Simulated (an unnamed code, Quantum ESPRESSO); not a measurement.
## HgS (Fm-3m): what goes wrong in a phonon run

Aim: a sound run on HgS (Fm-3m), then inputs with one fault each.

Method: DFT PBEsol, scalar-relativistic, plane waves, GBRV ultrasoft pseudopotentials, in Quantum ESPRESSO 7.5.

This is a report of a sequence of runs, with most program output left out.

## (1) The structure

The structure is cubic, space group Fm-3m (No. 225). Conventional cell: a = 5.456 Å, b = 5.456 Å, c = 5.456 Å, α = 90.00°, β = 90.00°, γ = 90.00°. Nearest to Hg lie 6 S at 2.73 Å. Nearest to S lie 6 Hg at 2.73 Å. Farther neighbours and most contacts between anions are not listed.

Structure file:

```
CELL_PARAMETERS angstrom
-2.72801 0.00000 2.72801
0.00000 2.72801 2.72801
-2.72801 2.72801 0.00000
ATOMIC_POSITIONS crystal
Hg 0.00000 0.00000 0.00000
S 0.50000 0.50000 0.50000
```

## (2) Ground state

Perturbation theory inherits every error of the wavefunctions, so the threshold is set near the limit of the arithmetic. Occupations are smeared.

scf.in

```
&CONTROL
  calculation = 'scf'
  prefix      = 'x'
  outdir      = './tmp'
  pseudo_dir  = './pseudo'
  tprnfor     = .true.
  tstress     = .true.
/
&SYSTEM
  ibrav       = 2
  celldm(1)   = 10.31039689
  nat         = 2
  ntyp        = 2
  ecutwfc     = 40.0
  ecutrho     = 240.0
  occupations = 'smearing'
  smearing    = 'mv'
  degauss     = 0.02
/
&ELECTRONS
  conv_thr         = 1.0d-12
  mixing_beta      = 0.7
  electron_maxstep = 100
/
ATOMIC_SPECIES
 Hg    200.5920  Hg.upf
 S      32.0600  S.upf
ATOMIC_POSITIONS crystal
 Hg     0.000000000   0.000000000   0.000000000
 S      0.500000000   0.500000000   0.500000000
K_POINTS automatic
 12 12 12 0 0 0
```

The run is started by

```console
> OMP_NUM_THREADS=1 mpirun -n 4 pw.x -nk 4 -in scf.in > scf.out
```

Elapsed: 6.7 s, on 4 MPI ranks of Arm Neoverse V2, shared host.

This step gave:

* volume per atom: 20.30 Å³
* pressure: -0.05400 GPa
* gap on the k-mesh: 0 eV

The cell stands at -0.054 GPa, close enough for phonons.

## (3) Zone-centre response

At q = 0 one unit cell holds all displacements; symmetry groups them into irreducible representations that are solved one by one. With smeared occupations no response to a homogeneous field can be asked.

ph.in

```
phonons
&INPUTPH
  prefix       = 'x'
  outdir       = './tmp'
  fildyn       = 'g.dyn'
  tr2_ph       = 1.0d-18
  alpha_mix(1) = 0.4
  nmix_ph      = 8
/
0.000000000 0.000000000 0.000000000
```

The run is started by

```console
> OMP_NUM_THREADS=1 mpirun -n 4 ph.x -nk 4 -in ph.in > ph.out
```

Elapsed: 70 s, on 4 MPI ranks.

Numbers from this step:

```yaml
largest_acoustic_frequency_at_the_zone_centre_before_the_sum_rule: -7.1 cm⁻¹
highest_optical_zone_centre_mode_no_lo_to_term: 150 cm⁻¹
lowest_optical_zone_centre_mode: 150 cm⁻¹
```

Optical modes; normalised displacements of the dynamical-matrix file. Modes at Γ, with each element's share of the kinetic energy:

```csv
mode,frequency (cm⁻¹),symmetry,Hg %,S %
1,150.0,T1u,14,86
2,150.0,T1u,14,86
3,150.0,T1u,14,86
```

Displacements in mode 2 (150.0 cm⁻¹), the largest set to 1:
```
Hg1  0.03  0.16  0.16
S2  -0.20 -1.00 -0.97
```

The acoustic modes at Γ come out as far as 7.1 cm⁻¹ from zero, where they should vanish, a small numerical error.

## (4) Self-consistent run for the response: one k-point

A fault is put into the input on purpose.

scf.in: that of step 2 with these lines changed.

```diff
@@ -20,5 +20,5 @@
 &ELECTRONS
-  conv_thr         = 1.0d-12
+  conv_thr         = 1.0d-10
   mixing_beta      = 0.7
-  electron_maxstep = 100
+  electron_maxstep = 60
 /
@@ -31,2 +31,2 @@
 K_POINTS automatic
- 12 12 12 0 0 0
+ 1 1 1 0 0 0
```

The run is started by

```console
> OMP_NUM_THREADS=1 mpirun -n 4 pw.x -nk 1 -in scf.in > scf.out
```

Elapsed: 1.6 s, on 4 MPI ranks.

The program raised no error, yet the settings are not those of a careful run.

The fault: one k-point; the pressure is 26.71 GPa against -0.05400 GPa in the sound run.

One point can't stand for the zone of a small cell; the mesh has to be converged.

## (5) Linear response at Γ: one k-point

The response is run on the faulty ground state of the step before.

It starts from a fresh copy of the ground state of step 4.

ph.in

```
phonons
&INPUTPH
  prefix       = 'x'
  outdir       = './tmp'
  fildyn       = 'b.dyn'
  tr2_ph       = 1.0d-18
  alpha_mix(1) = 0.4
  nmix_ph      = 8
  niter_ph     = 50
/
0.000000000 0.000000000 0.000000000
```

The run is started by

```console
> OMP_NUM_THREADS=1 mpirun -n 4 ph.x -nk 1 -in ph.in > ph.out
```

Run time: 6.5 s. Hardware: 4 MPI ranks; 26 s of CPU time.

The program raised no error, yet the settings are not those of a careful run.

The fault: one k-point; the modes run from -8 to 372 cm⁻¹, where the sound run has -7 to 150 cm⁻¹.

One point can't stand for the zone of a small cell; the mesh has to be converged.

## (6) Self-consistent run for the response: a potential file that isn't there

scf.in: that of step 4 with these lines changed.

```diff
@@ -25,3 +25,3 @@
 ATOMIC_SPECIES
- Hg    200.5920  Hg.upf
+ Hg    200.5920  Hg.UPF
  S      32.0600  S.upf
@@ -31,2 +31,2 @@
 K_POINTS automatic
- 1 1 1 0 0 0
+ 12 12 12 0 0 0
```

The run is started by

```console
> OMP_NUM_THREADS=1 mpirun -n 4 pw.x -nk 4 -in scf.in > scf.out
```

It took 0.5 s on 4 MPI ranks.

The program refused the input: “Error in routine readpp (1): file ./pseudo/Hg.UPF not found”.

The fault: a potential file that isn't there.

File names are case-sensitive and are looked up in pseudo_dir.

## (7) Results

| Quantity | Value |
| --- | --- |
| One k-point (pw.x) | ran to the end; the pressure is 26.71 GPa against -0.05400 GPa in the sound run |
| One k-point (ph.x) | ran to the end; the modes run from -8 to 372 cm⁻¹, where the sound run has -7 to 150 cm⁻¹ |
| A potential file that isn't there (pw.x) | refused: Error in routine readpp (1): file ./pseudo/Hg.UPF not found |

What this shows: An error message ends the chain for a potential file that isn't there. It runs on without an error for one k-point; there the results, not the exit status, have to be read.

[Host names and launcher messages were left out of these logs when they were recorded.]

[Logs are printed without paths, hosts, clocks, repeated set-up lines and the standing remarks that a program may print on its own settings, such as how far it seeks lower states.]

[Hosts, paths, dates, database ids (printed as entryN), source tags and the programs' standing remarks are cut or masked in the printed files.]
